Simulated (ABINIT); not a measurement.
Two runs on KIO3 (R3).

```cif
data_structure
_symmetry_space_group_name_H-M 'P 1'
_symmetry_Int_Tables_number 1
_cell_length_a 4.5222
_cell_length_b 4.5222
_cell_length_c 4.5222
_cell_angle_alpha 88.485
_cell_angle_beta 88.485
_cell_angle_gamma 88.485
_cell_volume 92.38
loop_
_atom_site_label
_atom_site_type_symbol
_atom_site_fract_x
_atom_site_fract_y
_atom_site_fract_z
_atom_site_occupancy
K1 K 0.50579 0.50579 0.50579 1
I2 I 0.00474 0.00474 0.00474 1
O3 O 0.59998 0.03538 0.05734 1
O4 O 0.03538 0.05734 0.59998 1
O5 O 0.05734 0.59998 0.03538 1
```

The cell and positions are those that the Materials Project relaxed with its own functionals (PBE, PBE+U or r2SCAN), kept fixed. Spin-orbit coupling is left out unless a run names it.

The first (ABINIT, G0W0 on PBEsol, norm-conserving files, 2×2×2 mesh, 78 bands, screening to 106.1 eV, Godby-Needs plasmon pole) moved the gap on the mesh from 2.46 eV to 4.20 eV.

Q: What gap does the second give (ABINIT, evGW0 on PBEsol, norm-conserving files, 2×2×2 mesh, 78 bands, screening to 106.1 eV, Godby-Needs plasmon pole, carried to self-consistency)?

4.40 eV, that is +0.21 eV from the first. Updating the levels in G widens the gap a little.

The 2×2×2 mesh is coarse for this cell, which bears on the long-range parts of exchange and screening.

The many-body steps are scalar-relativistic: spin-orbit coupling is not in them.

Wall times in the study that this comes from, which may hold more runs than are used here (ABINIT, PBEsol, KIO3, 5 atoms, cutoff 36 Ha), all on 4 MPI ranks of Arm Neoverse V1, shared host:

| run | k-mesh | bands | screening cutoff | frequencies | runs | wall time |
| --- | --- | --- | --- | --- | --- | --- |
| SCF | 4×4×4 | – | – | – | 1 | 30 s |
| states at fixed density | 2×2×2 | 84 | – | – | 1 | 20 s |
| screening | 2×2×2 | 78 | 3.9 Ha | plasmon pole | 1 | 11 s |
| G0W0 self-energy | 2×2×2 | 78 | 3.9 Ha | plasmon pole | 1 | 6.1 s |
| evGW0 self-energy, one cycle | 2×2×2 | 78 | 3.9 Ha | plasmon pole | 4 | 26 to 27 s each |

Each time is that of one step. Some steps read the files of earlier runs, which need not all be listed here.

[Paths, hosts, dates, memory and timing lines, banners, echoed tables and standing remarks are left out of the program output.]

[Logs are printed without paths, hosts, clocks, repeated set-up lines and the standing remarks that a program may print on its own settings, such as how far it seeks lower states.]

[Runs of the session that timed out or met a known fault of the program may be left out.]

[Hosts, paths, dates, database ids (printed as entryN), source tags and the programs' standing remarks are cut or masked in the printed files.]

[G0W0 gaps are taken among the corrected bands and points alone; a level outside them can change the order at an edge.]

[Where the unnamed code stands beside ABINIT at settings called matched, ABINIT's density can come from a denser mesh and the files from another edition; pairs whose starting gaps differed by over 0.03 eV were left out, so agreement reads better than it is.]
